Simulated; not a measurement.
# Charge state −1 of Pb_Al in AlN (P6_3mc), part 2 of 2

One charge state (−1) of a substitutional impurity in AlN (P6_3mc), run in a cell of 72 host atoms with 1 Al taken out and 1 Pb put in.

Plane-wave PAW DFT, r2SCAN; relaxation and single points of a defect supercell at fixed charge in a uniform background.

So far: The structure; Relaxation, r2SCAN.

### 3. Levels and charges at this geometry

Level of this step: plane-wave PAW DFT, r2SCAN; single point of a charged defect supercell on the structure relaxed with r2SCAN; PAW set soft_1.

Defect states can disperse in a cell of this size, so the energy is taken again at a 2×2×2 shifted mesh, on the relaxed structure. This run also reports how far each state near the gap is spread.

The sampling is now a 2×2×2 shifted mesh.

The input, qm1.point/input.yaml:

```yaml
crystal:
  checkpoint: "../qm1.relax.run"
  host: checkpoint
total_charge: -1
basis:
  ecutwfc: 500
  xc_grid: 2
hamiltonian:
  xc: r2scan
  pseudopotentials: { kind: paw, paw: { folder: soft_1 } }
kpoints:
  mp_grid: { grid: [2, 2, 2], shift: [0.5, 0.5, 0.5] }
scf:
  occupations: { method: fermi_dirac, width: 0.01 }
  max_iter: 60
output:
  forces: true
  eigenvalues: true
  charged_corrections:
    epsilon: [4.49, 4.49, 4.72]
    static_epsilon: [8.15, 8.15, 9.65]
    defect_position: [0.444444, 0.555556, 0.499602]
  eigenstates: { localisation: true }
  populations: true
  band_densities: [{ bands: [v1, v1] }, { bands: [c1, c1] }]
  write_density: true
  write_potential: true
  volumetric_format: npy
  elf: true
checkpoint:
  read: "../qm1.relax.run"
  write: "../qm1.point.run"
  compress: false
  write_wavefunctions: false
  write_every: 100000
```

On the command line:

```console
dft run input.yaml --threads 4 --pin off --max-ram 7536MiB --backend cpu --events-out ev --progress --plain --runs-dir out
```

Numbers of over 12 decimals in the logs are rounded to 6 here.

The log of the run:

```text
[...]
crystal.checkpoint: the structure is that of <dir>, a `relax` run, at its step 10: its result, under r2scan at a charge of -1 e; 72 atoms read, 0 with a starting moment; crystal.structure_sha256 for this input is
[...]
Crystal: 72 atoms, lattice volume = 748.907 Å³
Basis set: ecut = 500 eV, 18913 PW (Γ), exchange–correlation on 144×144×150 points (8 copies of the dense FFT grid, shifted against one another)
Bands: 222, of which v1, the nominal top of the filled ones, is band 150 counted from 1 (149 counted from 0)
Symmetry: 1 space group operations
[...]
k-points: 4 of 8 (time reversal used)
[...]
Stability of the state it starts from, as read at its close in the unpolarized treatment: not read negative (Ritz values of 1 − χ₀K, real part plus size of imaginary part, from 0.97 to 1.5, by its mixing steps under no symmetry)
[...]
SCF iter   7: F=-44790.435797 eV  HF=-44790.435797 eV  |F-HF|=7.36e-9  |Δ(HF+E_count)|=   1.89e-8  Δρ=1.48e-6  dr2=1.46e-8  dr2_τ=2.45e-9  ethr=3.33e-11  ⟨swp⟩=16.5  Hψ=6532  notcnv=0
SCF 1 converged in 7 iterations: F = -44790.435797 eV  dr2 = 1.46e-8
[...]
SCF converged after 7 iterations
Free energy (F): -44790.435797 eV
[...]
Internal energy: -44790.435797 eV  (E = F + TS)
E sigma→0 (E₀):  -44790.435797 eV
Fermi energy:    11.079766 eV
[...]
--- Forces (eV/Å), atoms counted from 1 ---
  atom   1  Al     0.01670501    -0.02311846    -0.02793077
  atom   2  Al    -0.04861648     0.02225319    -0.03621283
  [... 8 atoms left out ...]
  atom  11  N      0.03420483     0.01120608     0.01469023
  [... 14 atoms left out ...]
  atom  26  Al    -0.01292620     0.00769883    -0.02922488
  [... 7 atoms left out ...]
  atom  34  Pb    -0.00956251     0.01237712    -0.00060470
  atom  35  N      0.05826286    -0.03797612     0.02683468
  [... 4 atoms left out ...]
  atom  40  N     -0.03774459     0.02410458     0.06689164
  [... 1 atom left out ...]
  atom  42  Al    -0.01403924     0.00910626    -0.02504122
  atom  43  N      0.00166029    -0.03593910     0.01985900
  [... 14 atoms left out ...]
  atom  58  Al    -0.01404288     0.00770360    -0.02789091
  [... 7 atoms left out ...]
  atom  66  Al    -0.04582616     0.03008699    -0.03590818
  [... 6 atoms left out ...]
  max |Σ_I F_I| component: 2.90e-3 eV/Å
[...]
F Makov-Payne    = n/a  (the rows are of the electrons' constant alone; dft place-levels tells what screens the charge)
[...]
--- Band table (eV) ---
[...]
[... further k-points left out ...]
--- Löwdin populations: 72 sites ---
  site symbol       q [e]
     0     Al      1.8682
     1     Al      1.8828
  [... 8 atoms left out ...]
    10      N      6.0539
  [... 14 atoms left out ...]
    25     Al      1.8823
  [... 7 atoms left out ...]
    33     Pb     13.1499
    34      N      6.0526
  [... 4 atoms left out ...]
    39      N      6.1074
  [... 1 atom left out ...]
    41     Al      1.8830
    42      N      6.0538
  [... 14 atoms left out ...]
    57     Al      1.8822
  [... 7 atoms left out ...]
    65     Al      1.8828
  [... 6 atoms left out ...]
  spilling = 0.008460 (of n_electrons = 300.000000)
--- Band densities, each state counted as filled ---
  window                                       electrons  max residual (eV)  cut levels
  bands: [v1, v1]                               2.000000            8.0e-10           0
  bands: [c1, c1]                               2.000000             3.6e-4           0
```

Run time: 89 s. Hardware: 4 threads of Arm Neoverse V1, shared host; peak memory 4 GiB; 5.8 min of CPU time.

Under r2SCAN at a 2×2×2 shifted mesh the largest force component on this structure is 0.07 eV/Å.

From eigenstates.tsv, first k-point; energies on the run's zero. The participation number counts the atoms that a state is spread over, of 72; bands count from 0.

| spin | band | energy (eV) | occupation | participation | largest share on | share |
| --- | --- | --- | --- | --- | --- | --- |
| both | 144 | 6.958 | 2.00 | 28.5 | N40 | 0.09 |
| both | 145 | 6.971 | 2.00 | 35.2 | N15 | 0.06 |
| both | 146 | 7.075 | 2.00 | 15.4 | N36 | 0.20 |
| both | 147 | 7.134 | 2.00 | 17.4 | N35 | 0.15 |
| both | 148 | 7.296 | 2.00 | 15.9 | N40 | 0.18 |
| both | 149 | 9.702 | 2.00 | 7.6 | Pb34 | 0.21 |
| both | 150 | 12.471 | 0.00 | 15.6 | Pb34 | 0.20 |
| both | 151 | 12.644 | 0.00 | 14.3 | Pb34 | 0.21 |
| both | 152 | 13.241 | 0.00 | 61.4 | Pb34 | 0.03 |
| both | 153 | 13.320 | 0.00 | 64.8 | Al45 | 0.03 |
| both | 154 | 13.445 | 0.00 | 61.3 | Al22 | 0.03 |

Under r2SCAN at the first k-point of a 2×2×2 shifted mesh, the highest filled state is spread over 8 of 72 atoms, and the lowest empty one, 2.77 eV above it, is spread over 16 of 72 atoms.

Valence electrons by atom (Löwdin), nearest atoms first, with the excess over far atoms of the same element, which can also hold differences between inequivalent host sites (the log counts sites from 0):

| atom | distance from the centre (Å) | electrons | excess |
| --- | --- | --- | --- |
| Pb34 | 0.15 | 13.150 | - |
| N35 | 2.18 | 6.053 | -0.028 |
| N43 | 2.20 | 6.054 | -0.027 |
| N11 | 2.20 | 6.054 | -0.027 |
| N40 | 2.71 | 6.107 | 0.027 |
| Al58 | 3.12 | 1.882 | 0.013 |
| Al26 | 3.12 | 1.882 | 0.014 |
| Al66 | 3.12 | 1.883 | 0.014 |

Smooth density of the highest filled band in the ac plane at fractional y = 0.556, through the centre, with atoms of Al and N and Pb within 0.45 Å of it.

Values in Å⁻³, 13 rows by 16 columns, each cell a mean:
```
 0.00  0.00  0.00  0.00  0.00  0.00  0.01  0.01  0.00  0.00  0.00  0.00  0.00  0.00  0.00  0.00
 0.00  0.00  0.00  0.00  0.00  0.01  0.07  0.11  0.03  0.00  0.00  0.00  0.00  0.00  0.00  0.00
 0.00  0.00  0.00  0.00  0.00  0.00  0.11  0.29  0.03  0.00  0.00  0.00  0.00  0.00  0.00  0.00
 0.00  0.00  0.00  0.00  0.00  0.01  0.16  0.35  0.05  0.00  0.00  0.00  0.00  0.00  0.00  0.00
 0.00  0.00  0.00  0.00  0.00  0.01  0.02  0.03  0.02  0.01  0.00  0.00  0.00  0.00  0.00  0.00
 0.00  0.00  0.00  0.00  0.01  0.06  0.05  0.01  0.08  0.03  0.00  0.00  0.00  0.00  0.00  0.00
 0.00  0.00  0.00  0.00  0.00  0.02  0.00 -0.06  0.03  0.01  0.00  0.00  0.00  0.00  0.00  0.00
 0.00  0.00  0.00  0.00  0.01  0.00  0.01  0.02  0.00  0.01  0.01  0.00  0.00  0.00  0.00  0.00
 0.00  0.00  0.00  0.00  0.00  0.00  0.00  0.00  0.00  0.00  0.00  0.00  0.00  0.00  0.00  0.00
 0.00  0.00  0.00  0.00  0.00  0.00  0.00  0.00  0.00  0.00  0.00  0.00  0.00  0.00  0.00  0.00
 0.00  0.00  0.00  0.00  0.00  0.00  0.00  0.01  0.00  0.00  0.00  0.00  0.00  0.00  0.00  0.00
 0.00  0.00  0.00  0.00  0.00  0.00  0.00  0.00  0.00  0.00  0.00  0.00  0.00  0.00  0.00  0.00
 0.00  0.00  0.00  0.00  0.00  0.00  0.00  0.00  0.00  0.00  0.00  0.00  0.00  0.00  0.00  0.00
```
Columns run along a (9.3 Å), rows up along c (10.0 Å). Atoms in or near the plane, at fractional coordinates: Al at (0.11, 0.50), N at (0.11, 0.19), Al at (0.11, 0.00), N at (0.11, 0.69), Pb at (0.44, 0.51), N at (0.44, 0.18), Al at (0.44, 0.98), N at (0.44, 0.77), Al at (0.78, 0.50), N at (0.78, 0.19), Al at (0.78, 0.00), N at (0.78, 0.69).

Smooth density of the lowest empty band in the ac plane at fractional y = 0.556, through the centre, with atoms of Al and N and Pb within 0.45 Å of it.

Values in units of 1e-2 Å⁻³, 13 rows by 16 columns, each cell a mean:
```
0.0 0.0 0.0 0.0 0.0 0.0 0.0 0.0 0.0 0.0 0.0 0.0 0.0 0.0 0.0 0.0
0.2 0.1 0.0 0.0 0.1 0.2 0.2 0.1 0.2 0.1 0.1 0.0 0.0 0.1 0.1 0.1
0.6 0.2 0.1 0.1 0.2 0.4 1.4 1.3 0.9 0.3 0.1 0.1 0.1 0.3 0.7 0.8
0.5 0.5 1.1 0.2 0.3 0.3 0.3 0.4 0.3 0.4 0.2 0.6 1.0 0.5 0.6 0.7
0.1 0.9 1.2 0.4 1.7 2.0 0.7 0.2 1.6 2.3 1.2 0.5 1.8 0.4 0.1 0.1
0.1 0.1 0.2 1.4 3.0 3.3 1.9 2.5 2.3 3.9 2.4 0.8 0.1 0.1 0.0 0.0
0.1 0.0 0.1 0.6 1.4 2.3 3.1 3.9 2.1 1.9 1.0 0.4 0.0 0.0 0.0 0.0
0.0 0.2 0.3 0.1 0.2 0.5 0.6 0.1 0.4 0.2 0.1 0.2 0.3 0.1 0.0 0.0
0.0 0.1 0.2 0.2 0.0 0.0 0.1 0.0 0.0 0.1 0.1 0.2 0.2 0.1 0.0 0.0
0.0 0.2 0.2 0.0 0.0 0.0 0.0 0.1 0.0 0.0 0.1 0.1 0.3 0.2 0.0 0.0
0.1 0.5 0.3 0.0 0.0 0.0 0.1 0.2 0.0 0.0 0.0 0.1 0.6 0.2 0.0 0.0
0.1 0.1 0.1 0.0 0.0 0.0 0.0 0.0 0.0 0.0 0.0 0.0 0.1 0.1 0.1 0.1
0.1 0.0 0.0 0.0 0.0 0.0 0.0 0.0 0.0 0.0 0.0 0.0 0.0 0.1 0.1 0.1
```
Columns run along a (9.3 Å), rows up along c (10.0 Å). Atoms in or near the plane, at fractional coordinates: Al at (0.11, 0.50), N at (0.11, 0.19), Al at (0.11, 0.00), N at (0.11, 0.69), Pb at (0.44, 0.51), N at (0.44, 0.18), Al at (0.44, 0.98), N at (0.44, 0.77), Al at (0.78, 0.50), N at (0.78, 0.19), Al at (0.78, 0.00), N at (0.78, 0.69).

ELF in the ac plane at fractional y = 0.556, through the centre, with atoms of Al and N and Pb within 0.45 Å of it. It is the smooth field of the valence electrons, not physical close to the nuclei.

Values, 13 rows by 16 columns, each cell a mean:
```
0.59 0.07 0.14 0.63 0.70 0.59 0.11 0.06 0.32 0.68 0.70 0.42 0.04 0.26 0.72 0.73
0.32 0.09 0.12 0.31 0.36 0.24 0.51 0.68 0.35 0.27 0.38 0.21 0.08 0.17 0.45 0.54
0.32 0.46 0.48 0.33 0.14 0.58 0.70 0.51 0.75 0.34 0.18 0.42 0.48 0.41 0.23 0.16
0.78 0.59 0.63 0.75 0.25 0.56 0.71 0.63 0.72 0.34 0.46 0.79 0.48 0.76 0.59 0.25
0.66 0.70 0.72 0.63 0.17 0.20 0.28 0.28 0.26 0.13 0.35 0.75 0.65 0.76 0.44 0.17
0.25 0.46 0.47 0.24 0.15 0.42 0.34 0.23 0.43 0.28 0.14 0.35 0.49 0.37 0.20 0.18
0.48 0.05 0.06 0.43 0.35 0.30 0.21 0.10 0.31 0.28 0.47 0.24 0.06 0.16 0.66 0.69
0.51 0.09 0.19 0.58 0.56 0.26 0.28 0.33 0.23 0.41 0.62 0.43 0.07 0.26 0.63 0.67
0.19 0.16 0.14 0.21 0.31 0.17 0.14 0.15 0.13 0.25 0.29 0.16 0.15 0.17 0.24 0.30
0.66 0.71 0.70 0.53 0.16 0.48 0.70 0.69 0.66 0.27 0.28 0.65 0.69 0.73 0.47 0.19
0.77 0.46 0.60 0.72 0.23 0.66 0.67 0.39 0.79 0.40 0.41 0.79 0.39 0.70 0.59 0.25
0.52 0.80 0.75 0.38 0.10 0.33 0.74 0.82 0.59 0.16 0.17 0.57 0.80 0.73 0.30 0.11
0.25 0.11 0.09 0.35 0.46 0.34 0.18 0.21 0.22 0.42 0.45 0.19 0.11 0.11 0.38 0.43
```
Columns run along a (9.3 Å), rows up along c (10.0 Å). Atoms in or near the plane, at fractional coordinates: Al at (0.11, 0.50), N at (0.11, 0.19), Al at (0.11, 0.00), N at (0.11, 0.69), Pb at (0.44, 0.51), N at (0.44, 0.18), Al at (0.44, 0.98), N at (0.44, 0.77), Al at (0.78, 0.50), N at (0.78, 0.19), Al at (0.78, 0.00), N at (0.78, 0.69).

From the caveats of place-levels on the r2SCAN run of this state at a 2×2×2 shifted mesh, each cut to its opening words:

- charge −1: its displacements don't fall off away from the defect: farther atoms stand 0.034 Å off the host's places

### 4. What came out

```yaml
charge: −1
total_moment: none, the run has no spin polarisation
energy_gained_in_the_first_finished_relaxation_of_this_state_as_set_up: 8.96 eV, from the randomly displaced start
largest_displacement_from_the_ideal_sites: 0.80 Å
neighbours_of_pb34: N 2.25, N 2.25, N 2.25, N 2.56, Al 3.09, Al 3.09, Al 3.10, Al 3.12, Al 3.12, Al 3.13, Al 3.13, Al 3.13, Al 3.13 Å
correction_by_place_levels_image_charge_and_alignment_r2scan: -0.13 eV
move_of_pb34_off_its_site: 0.14 Å
highest_filled_state_at_the_first_k_point: spread over 8 of 72 atoms
lowest_empty_state_at_the_first_k_point: 2.77 eV above it, spread over 16 of 72 atoms
```

What this shows: At charge −1 the cell relaxes by 8.96 eV from its start (a figure that depends in part on that start) in its first finished relaxation; after the last one (r2SCAN) atoms stand up to 0.80 Å from the ideal sites; at the first k-point the highest filled state is spread over 8 of 72 atoms and the lowest empty one lies 2.77 eV above it. place-levels (r2SCAN) holds charge −1 at 0 μB, and puts (0/−1) at 3.13 eV above the valence top, with a gap of 4.88 eV. The energy fell by 8.964 eV from the randomly displaced start; against the sites as typed, N40 ends farthest off, by 0.80 Å, once the mean shift is taken out. Against a neutral run at the same places, place-levels reads the difference in charge as narrow (1.66 Å where it is widest against the cell, wide from 1.72 Å); the carrier so read can be that of either run. Limits: r2SCAN makes the gap too small and tends to spread out bound carriers; spin–orbit coupling, which can matter with heavy atoms, is left out.

[Logs are printed without paths, hosts, clocks, repeated set-up lines and the standing remarks that a program may print on its own settings, such as how far it seeks lower states.]

[Hosts, paths, dates, database ids (printed as entryN), source tags and the programs' standing remarks are cut or masked in the printed files.]

[A defect's name tells the site on which it was built; relaxed atoms can leave that site.]

[For some hosts the program warned that the k-mesh of the response run may be too coarse for force constants and the static dielectric constant; such warnings are not shown here.]
